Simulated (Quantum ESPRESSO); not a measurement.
# S K ELNES/XANES of ThS (Fm-3m) from DFT, part 2 of 3

Aim: the near-edge shape at the S K edge of ThS (Fm-3m), and what the core hole does to it.

Quantum ESPRESSO 7.5; X-ray absorption near-edge structure, plane-wave PAW LDA, one-electron final states by a Lanczos continued fraction.

So far. Step 2 (The field without a hole): The mesh shows no gap, so the system is treated as a metal and the core electron is put at the Fermi level (neutral cell). Step 3 (Spectrum without a core hole, S atom 2): Main maxima below 24 eV (height): 3.6 eV (2.05), 7.0 eV (1.41), 8.4 eV (2.02), 12.4 eV (0.98), 13.9 eV (1.02) and 22.7 eV (1.05). A K edge sees empty p states; the first features are S p mixed into the empty 5f states of Th, followed by its 6d bands.

## 6. The atom with a core hole

Level of this step: all-electron atom with a core hole and its PAW potential, LDA, scalar-relativistic (Quantum ESPRESSO).

The final state has one core electron fewer, so a PAW data set is made for an atom with that hole.

S.lda-nl-kjpaw-1sch.ld1.in reads:

```
&input
   title='S', zed=16., rel=1, iswitch=3, dft='PZ',
   config='1s1 2s2 2p6 3s2 3p5 3d-1'
/
&inputp
   file_pseudopw='S.lda-nl-kjpaw-1sch.UPF', author='',
   lpaw=.true.,
   pseudotype=3,
   lloc=2,
   which_augfun='PSQ',
   rmatch_augfun_nc=.true.,
   nlcc=.true.,
   new_core_ps=.true.,
   rcore=1.5,
   tm=.true.,
   zval=7,
   lgipaw_reconstruction=.true., use_paw_as_gipaw=.true.
/
5
3S  1  0  2.00  0.00  1.50  1.70  0.0
3S  1  0  0.00  6.00  1.50  1.70  0.0
3P  2  1  5.00  0.00  1.50  1.70  0.0
3P  2  1  0.00  3.00  1.50  1.70  0.0
3D  3  2  0.00  1.50  1.60  1.60  0.0
```

Run with:

```bash
> ld1.x < S.lda-nl-kjpaw-1sch.ld1.in > S.lda-nl-kjpaw-1sch.ld1.out
```

Output:

```text
     [... banner and references ...]
PAW data will be used for GIPAW calculation
     --------------------------- All-electron run ----------------------------

     S
     scalar relativistic calculation

     atomic number is 16.00
     dft =PZ   lsd =0 sic =0 latt =0  beta=0.20 tr2=1.0E-14
     Exchange-correlation= PZ
                           (   1   1   0   0   0   0   0)
     mesh =1151 r(mesh) =  99.72449 a.u. xmin = -7.00 dx = 0.01250
     1 Ry =  13.60569312 eV, c = 137.03599908

     n l     nl                  e(Ry)          e(Ha)          e(eV)
     1 0     1S 1( 1.00)      -188.2481       -94.1240     -2561.2453
     2 0     2S 1( 2.00)       -17.7543        -8.8771      -241.5591
     2 1     2P 1( 6.00)       -14.1126        -7.0563      -192.0117
[...]
final scf error:  5.9E-15 reached in  31 iterations

     Etot =    -614.015646 Ry,    -307.007823 Ha,   -8354.108453 eV

     Ekin =     615.127413 Ry,     307.563707 Ha,    8369.234816 eV
     Encl =   -1500.848416 Ry,    -750.424208 Ha,  -20420.082973 eV
     Eh   =     312.508739 Ry,     156.254369 Ha,    4251.897998 eV
     Exc  =     -40.803382 Ry,     -20.401691 Ha,    -555.158293 eV

     normalization and overlap integrals

     s(1S/1S) =  1.000000  <r> =   0.0954  <r2> =    0.0122  r(max) =   0.0625
     s(1S/2S) = -0.001135
     s(1S/3S) = -0.000363
     s(2S/2S) =  1.000000  <r> =   0.4577  <r2> =    0.2488  r(max) =   0.3734
     s(2S/3S) = -0.000195
     s(2P/2P) =  1.000000  <r> =   0.4094  <r2> =    0.2087  r(max) =   0.3019
     s(2P/3P) = -0.000144
     s(3S/3S) =  1.000000  <r> =   1.5705  <r2> =    2.8774  r(max) =   1.3033
     s(3P/3P) =  1.000000  <r> =   1.8394  <r2> =    4.0846  r(max) =   1.4225

[...]
final scf error:  5.9E-15 reached in  31 iterations

     Etot =    -614.015646 Ry,    -307.007823 Ha,   -8354.108453 eV

     Ekin =     615.127413 Ry,     307.563707 Ha,    8369.234816 eV
     Encl =   -1500.848416 Ry,    -750.424208 Ha,  -20420.082973 eV
     Eh   =     312.508739 Ry,     156.254369 Ha,    4251.897998 eV
     Exc  =     -40.803382 Ry,     -20.401691 Ha,    -555.158293 eV

     normalization and overlap integrals

     s(1S/1S) =  1.000000  <r> =   0.0954  <r2> =    0.0122  r(max) =   0.0625
     s(1S/2S) = -0.001135
     s(1S/3S) = -0.000363
     s(2S/2S) =  1.000000  <r> =   0.4577  <r2> =    0.2488  r(max) =   0.3734
     s(2S/3S) = -0.000195
     s(2P/2P) =  1.000000  <r> =   0.4094  <r2> =    0.2087  r(max) =   0.3019
     s(2P/3P) = -0.000144
     s(3S/3S) =  1.000000  <r> =   1.5705  <r2> =    2.8774  r(max) =   1.3033
     s(3P/3P) =  1.000000  <r> =   1.8394  <r2> =    4.0846  r(max) =   1.4225

     ------------------------ End of All-electron run ------------------------

     ---------------------- Testing the pseudopotential ----------------------

     S
     scalar relativistic calculation

     atomic number is 16.00   valence charge is  7.00
     dft = SLA  PZ   NOGX NOGC   lsd =0 sic =0 latt =0  beta=0.20 tr2=1.0E-14
     mesh =1151 r(mesh) =  99.72449 xmin = -7.00 dx = 0.01250

     n l     nl             e AE (Ry)        e PS (Ry)    De AE-PS (Ry)
     1 0     3S   1( 2.00)       -1.45077       -1.45078        0.00000
     2 1     3P   1( 5.00)       -0.64806       -0.64807        0.00000

     eps = 1.5E-17  iter =  4

     Etot =    -614.015646 Ry,    -307.007823 Ha,   -8354.108453 eV
     Etotps =   -63.747696 Ry,     -31.873848 Ha,    -867.331583 eV

     Ekin =      38.094790 Ry,      19.047395 Ha,     518.306018 eV
     Encl =     -86.334792 Ry,     -43.167396 Ha,   -1174.644681 eV
     Ehrt =      25.295685 Ry,      12.647842 Ha,     344.165322 eV
     Ecxc =     -40.803378 Ry,     -20.401689 Ha,    -555.158243 eV
     (Ecc =      -0.176558 Ry,      -0.088279 Ha,      -2.402190 eV)

     ---------------------- End of pseudopotential test ----------------------
```

Wall time 0.77 s (1 MPI rank of Arm Neoverse N1, shared host); peak memory 0.12 GiB.

Removing the core electron and adding it to the valence shell costs the free atom 2471.4 eV.

## 7. Supercell with XCH, S atom 2

The holes are 5.7 Å apart. The excited electron is kept in the cell, where it fills the lowest empty states and screens the hole.

scf.in reads:

```
&control
   calculation='scf', prefix='x', pseudo_dir='../pp', outdir='tmp', tprnfor=.true.
/
&system
   ibrav=0, nat=8, ntyp=3, nbnd=45
   ecutwfc=88, ecutrho=490
   occupations='smearing', smearing='mv', degauss=0.015
/
&electrons
   conv_thr=8.0e-08, electron_maxstep=120
   mixing_beta=0.5
/
ATOMIC_SPECIES
Th 1.0 Th.lda-spfn-kjpaw.UPF
S0 1.0 S.lda-nl-kjpaw-1sch.UPF
S 1.0 S.lda-nl-kjpaw.UPF
CELL_PARAMETERS angstrom
  0.00000000 -5.68200000 0.00000000
  -5.68200000 0.00000000 0.00000000
  0.00000000 0.00000000 -5.68200000
ATOMIC_POSITIONS crystal
Th   0.00000000 0.00000000 0.00000000
Th   0.50000000 0.00000000 0.50000000
Th   0.00000000 0.50000000 0.50000000
Th   0.50000000 0.50000000 0.00000000
S0   0.50000000 0.50000000 0.50000000
S    0.00000000 0.50000000 0.00000000
S    0.50000000 0.00000000 0.00000000
S    0.00000000 0.00000000 0.50000000
K_POINTS automatic
5 5 5 0 0 0
```

Run with:

```bash
> OMP_NUM_THREADS=1 mpirun --oversubscribe --bind-to none -np 4 pw.x -nk 4 -in scf.in > scf.out
```

Output:

```text
     [... banner and references ...]
[banner, memory and clock lines left out]
using ibrav=0 with symmetry is DISCOURAGED, use correct ibrav instead

     G-vector sticks info

     bravais-lattice index     =            0
     lattice parameter (alat)  =      10.7374  a.u.
     unit-cell volume          =    1237.9420 (a.u.)^3
     number of atoms/cell      =            8
     number of atomic types    =            3
     number of electrons       =        73.00
     number of Kohn-Sham states=           45
     kinetic-energy cutoff     =      88.0000  Ry
     charge density cutoff     =     490.0000  Ry
     scf convergence threshold =      8.0E-08
     mixing beta               =       0.5000
     number of iterations used =            8  plain     mixing
     Exchange-correlation= SLA  PZ   NOGX NOGC
                           (   1   1   0   0   0   0   0)

     celldm(1)=  10.737424  celldm(2)=   0.000000  celldm(3)=   0.000000
     celldm(4)=   0.000000  celldm(5)=   0.000000  celldm(6)=   0.000000

     crystal axes: (cart. coord. in units of alat)
               a(1) = (   0.000000  -1.000000   0.000000 )
               a(2) = (  -1.000000   0.000000   0.000000 )
               a(3) = (   0.000000   0.000000  -1.000000 )

     reciprocal axes: (cart. coord. in units 2 pi/alat)
               b(1) = ( -0.000000 -1.000000 -0.000000 )
               b(2) = ( -1.000000 -0.000000 -0.000000 )
               b(3) = ( -0.000000 -0.000000 -1.000000 )

     PseudoPot. #1 for Th:     Pseudo is Projector augmented-wave + core cor, Zval = 12.0

     ../pp/S.lda-nl-kjpaw-1sch.UPF
     Pseudo is Projector augmented-wave + core cor, Zval =  7.0
[...]
iteration # 11     ecut=    88.00 Ry     beta= 0.50
     Davidson diagonalization with overlap
     ethr =  1.15E-09,  avg # of iterations =  5.1

     End of self-consistent calculation

          k =-0.0000-0.0000-0.0000 ( 17077 PWs)   bands (ev):

   -25.1609 -25.0907 -25.0907 -24.9661  -3.7674  -3.7674  -3.7674  -3.4742
    -3.1350  -3.1350  -3.1350  -3.0882  -3.0882  -3.0882  -2.6602  -2.6602
    -2.6602   0.2472   0.4220   0.4220   8.1009   8.1009   8.1009  10.9915
    10.9915  10.9915  11.1606  11.1606  11.1606  11.2368  11.2368  11.2368
    11.9591  11.9591  11.9591  14.3448  14.3448  14.3448  15.1032  15.5159
    15.5159  15.6705  16.4789  16.4794  16.4807

     [... bands of 9 further k-points ...]

     the Fermi energy is    15.1163 ev

!    total energy              =   -4015.00658703 Ry
     total all-electron energy =   -214479.736846 Ry
     estimated scf accuracy    <          7.7E-09 Ry
     smearing contrib. (-TS)   =      -0.00307352 Ry
     internal energy E=F+TS    =   -4015.00351351 Ry

     The total energy is F=E-TS. E is the sum of the following terms:
     one-electron contribution =      39.67272038 Ry
     hartree contribution      =      32.38717462 Ry
     xc contribution           =    -401.80194286 Ry
     ewald contribution        =    -373.72056150 Ry
     one-center paw contrib.   =   -3311.54090414 Ry

     convergence has been achieved in  11 iterations

     Forces acting on atoms (cartesian axes, Ry/au):

     atom    1 type  1   force =    -0.00000000   -0.00000000   -0.00000000
     atom    2 type  1   force =    -0.00000000   -0.00000000   -0.00000000
     atom    3 type  1   force =    -0.00000000   -0.00000000   -0.00000000
[...]
atom    7 type  3   force =    -0.00000000   -0.00000000   -0.00000000
     atom    8 type  3   force =    -0.00000000   -0.00000000   -0.00000000

     Total force =     0.000000     Total SCF correction =     0.000000

     XML data file, charge density, pseudopotentials, collected wavefunctions
```

Wall time 3.1 min (4 MPI ranks); peak memory 0.78 GiB.

Energy with the hole: -2918145.481 eV, cores included.

## 8. Spectrum with XCH, S atom 2

The Lanczos recursion gives the spectrum without computing empty bands; each polarisation needs a run of its own on the full k mesh. xe0 is set between filled and empty states, and states below it are cut, here at the Fermi level, which holds the excited electron. The file of filecore holds the core orbital, taken from the hole-free data set.

xspectra.in reads:

```
&input_xspectra
   calculation='xanes_dipole', edge='K'
   prefix='x', outdir='tmp', xiabs=2, xe0=15.1163
   xonly_plot=.false., x_save_file='xanes.sav'
   xniter=3000, xcheck_conv=20, xerror=0.005
   xcoordcrys=.false., xepsilon(1)=1, xepsilon(2)=0, xepsilon(3)=0
/
&plot
   xnepoint=413, xemin=-10, xemax=45, terminator=.true., cut_occ_states=.true.
   xgamma=0.4
/
&pseudos
   filecore='../S.wfc'
/
&cut_occ
   cut_desmooth=0.1, cut_stepl=0.05, cut_stepu=0.05, cut_ierror=1e-5
/
5 5 5 0 0 0
```

Run with:

```bash
> OMP_NUM_THREADS=1 mpirun --oversubscribe --bind-to none -np 4 xspectra.x -nk 4 -in xspectra.in > xspectra.out
```

Output:

```text
     [... banner and references ...]
Reading input_file

     calculation: xanes_dipole

     xepsilon  [cartesian coordinates]:   1.000000   0.000000   0.000000

     xonly_plot: FALSE
        => complete calculation: Lanczos + spectrum plot

     filecore (core-wavefunction file): ../S.wfc

     main plot parameters:
        cut_occ_states: TRUE
        gamma_mode:  constant
        -> using xgamma [eV]:  0.40
        xemin [eV]: -10.00
        xemax [eV]:  45.00
        xnepoint:  413
        xe0 [eV]:  15.116300 (energy zero read in input file)

     WARNING: variable ef_r is obsolete

                      Reading SCF save directory: x.save

     tmp/x.save/

     Exchange-correlation= PZ
                           (   1   1   0   0   0   0   0)

     G-vector sticks info

                           Getting the Fermi energy

     From SCF save directory:
        ehomo [eV]:   15.4508 (highest occupied level)
        elumo [eV]:   15.5159 (lowest occupied level)
        ef    [eV]:   15.4508

     -> ef (in eV) will be written in x_save_file

                           Energy zero of the spectrum

     -> ef will NOT be used as energy zero of the spectrum
       (because xe0 read in input file)

     G-vector sticks info

     bravais-lattice index     =            0
     lattice parameter (alat)  =      10.7374  a.u.
     unit-cell volume          =    1237.9420 (a.u.)^3
     number of atoms/cell      =            8
     number of atomic types    =            3
     number of electrons       =        73.00
     number of Kohn-Sham states=           45
     kinetic-energy cutoff     =      88.0000  Ry
     charge density cutoff     =     490.0000  Ry
     Exchange-correlation= PZ
                           (   1   1   0   0   0   0   0)

     celldm(1)=  10.737424  celldm(2)=   0.000000  celldm(3)=   0.000000
     celldm(4)=   0.000000  celldm(5)=   0.000000  celldm(6)=   0.000000

     crystal axes: (cart. coord. in units of alat)
               a(1) = (   0.000000  -1.000000   0.000000 )
               a(2) = (  -1.000000   0.000000   0.000000 )
               a(3) = (   0.000000   0.000000  -1.000000 )

     reciprocal axes: (cart. coord. in units 2 pi/alat)
               b(1) = ( -0.000000 -1.000000 -0.000000 )
               b(2) = ( -1.000000 -0.000000 -0.000000 )
               b(3) = ( -0.000000 -0.000000 -1.000000 )

     PseudoPot. #1 for Th:     Pseudo is Projector augmented-wave + core cor, Zval = 12.0

     ../pp/S.lda-nl-kjpaw-1sch.UPF
     Pseudo is Projector augmented-wave + core cor, Zval =  7.0
     Shape of augmentation charge: PSQ
     Using radial grid of 1151 points,  4 beta functions with:
                l(1) =   0
                l(2) =   0
                l(3) =   1
                l(4) =   1
     Q(r) pseudized with 0 coefficients

     ../pp/S.lda-nl-kjpaw.UPF
     Pseudo is Projector augmented-wave + core cor, Zval =  6.0
     Shape of augmentation charge: PSQ
     Using radial grid of 1151 points,  4 beta functions with:
                l(1) =   0
                l(2) =   0
                l(3) =   1
                l(4) =   1
     Q(r) pseudized with 0 coefficients

     atomic species   valence    mass     pseudopotential
     Th               12.00     1.00000     Th( 1.00)
     S0                7.00     1.00000     S ( 1.00)
     S                 6.00     1.00000     S ( 1.00)

     48 Sym. Ops., with inversion, found

   Cartesian axes

     site n.     atom                  positions (alat units)
         1        Th     tau(   1) = (   0.0000000   0.0000000   0.0000000  )
         2        Th     tau(   2) = (   0.0000000  -0.5000000  -0.5000000  )
         3        Th     tau(   3) = (  -0.5000000   0.0000000  -0.5000000  )
         4        Th     tau(   4) = (  -0.5000000  -0.5000000   0.0000000  )
         5        S0     tau(   5) = (  -0.5000000  -0.5000000  -0.5000000  )
         6        S      tau(   6) = (  -0.5000000   0.0000000   0.0000000  )
         7        S      tau(   7) = (   0.0000000  -0.5000000   0.0000000  )
         8        S      tau(   8) = (   0.0000000   0.0000000  -0.5000000  )

     number of k points=   125  Marzari-Vanderbilt smearing, width (Ry)=  0.0150

     Number of k-points >= 100: set verbosity='high' to print them.

     Dense  grid:   227023 G-vectors     FFT dimensions: (  75,  75,  75)

     Smooth grid:   138025 G-vectors     FFT dimensions: (  72,  72,  72)

     The potential is recalculated from file :
     tmp/x.save/charge-density

     Starting wfcs are   84 atomic wfcs
     Checking if some PAW data can be deallocated...

               Reading core wavefunction file for the absorbing atom

     ../S.wfc successfully read

                              Attributing the PAW radii
                     for the absorbing atom [units: Bohr radius]

        PAW proj 1: r_paw(l= 0)= 2.55  (1.5*r_cut)
        PAW proj 2: r_paw(l= 0)= 2.55  (1.5*r_cut)
        PAW proj 3: r_paw(l= 1)= 2.55  (1.5*r_cut)
        PAW proj 4: r_paw(l= 1)= 2.55  (1.5*r_cut)

        NB: The calculation will not necessary use all these r_paw values.
            - For a edge in the electric-dipole approximation,
              only the r_paw(l=1) values are used.
            - For a K edge in the electric-quadrupole approximation,
              only the r_paw(l=2) values are used.

            - For a L2 or L3 edge in the electric-quadrupole approximation,

              all projectors (s, p and d) are used.

                          Starting XANES calculation
                     in the electric dipole approximation

     Method of calculation based on the Lanczos recursion algorithm
        - STEP 1: Construction of a kpoint-dependent Lanczos basis,
          in which the Hamiltonian is tridiagonal (each 'iter'
          corresponds to the calculation of one more Lanczos vector)
        - STEP 2: Calculation of the cross-section as a continued fraction
          averaged over the k-points.

     ... Begin STEP 1 ...

        Radial transition matrix element(s) used in the calculation of the
        initial vector of the Lanczos basis (|tilde{phi}_abs> normalized)
        | For PAW proj. (l=1) #1: radial matrix element =   0.020214495
        | For PAW proj. (l=1) #2: radial matrix element =   0.028470800

NB: the    32 k-point are not all listed below because npool=  4
        |-------------------------------------------------------------
        ! k-point #     1:  (-0.0000, -0.0000, -0.0000),  0.0160,   1
        |-------------------------------------------------------------
 okvan= T
        |   Norm of the initial Lanczos vector: 0.19253506E-01
        |   Estimated error at iter     20:   1.00650562
        |   Estimated error at iter     40:   0.68822469
        |   Estimated error at iter     60:   0.38660012
        |   Estimated error at iter     80:   0.12183840
        |   Estimated error at iter    100:   0.11685438
[...]
!   => CONVERGED at iter    200 with error=  0.00052761
        |-------------------------------------------------------------
        ! k-point #     2:  (-0.0000, -0.0000, -0.2000),  0.0160,   1
        |-------------------------------------------------------------
 okvan= T
        |   Norm of the initial Lanczos vector: 0.19253820E-01
[...]
!   => CONVERGED at iter    420 with error=  0.00248140
        |-------------------------------------------------------------
     [... 29 further k-points ...]
        ! k-point #    32:  (-0.2000, -0.2000, -0.2000),  0.0160,   1
        |-------------------------------------------------------------
 okvan= T
        |   Norm of the initial Lanczos vector: 0.19253919E-01
[...]
|   Estimated error at iter    540:   0.01074830
        |   Estimated error at iter    560:   0.01246573
        |   Estimated error at iter    580:   0.00776407
        !   => CONVERGED at iter    600 with error=  0.00231204

     Results of STEP 1 successfully written in x_save_file
     x_save_file name:
     ->  xanes.sav
     x_save_file version:  2

     ... End STEP 1 ...

     ... Begin STEP 2 ...

     The spectrum is calculated using the following parameters:
        xe0 [eV]:   15.1163
        the occupied states are elimintate from the spectrum
        xemin [eV]: -10.00
        xemax [eV]:  45.00
        xnepoint:  413
        constant broadening parameter [eV]:    0.400
        Core level energy [eV]:  -2472.
         (from electron binding energy of neutral atoms in X-ray data booklet)

     Cross-section successfully written in xanes.dat

     ... End STEP 2 ...

                                END JOB XSpectra
```

It took 12 min on 4 MPI ranks; peak memory 0.6 GiB.

[end of part 2 of 3]

[Banner, clock and machine lines of the logs are left out without a mark of their own.]

[Logs are printed without paths, hosts, clocks, repeated set-up lines and the standing remarks that a program may print on its own settings, such as how far it seeks lower states.]

[Hosts, paths, dates, database ids (printed as entryN), source tags and the programs' standing remarks are cut or masked in the printed files.]

[Lists of maxima count a maximum above −3 eV only where it reaches 4 % of the highest in the window and stands out from its surroundings by 2 % of it (1.5 % where it reaches 55 %); shoulders and weaker maxima are passed over, and of the rest the first, up to two pre-edge ones and the few strongest are named.]
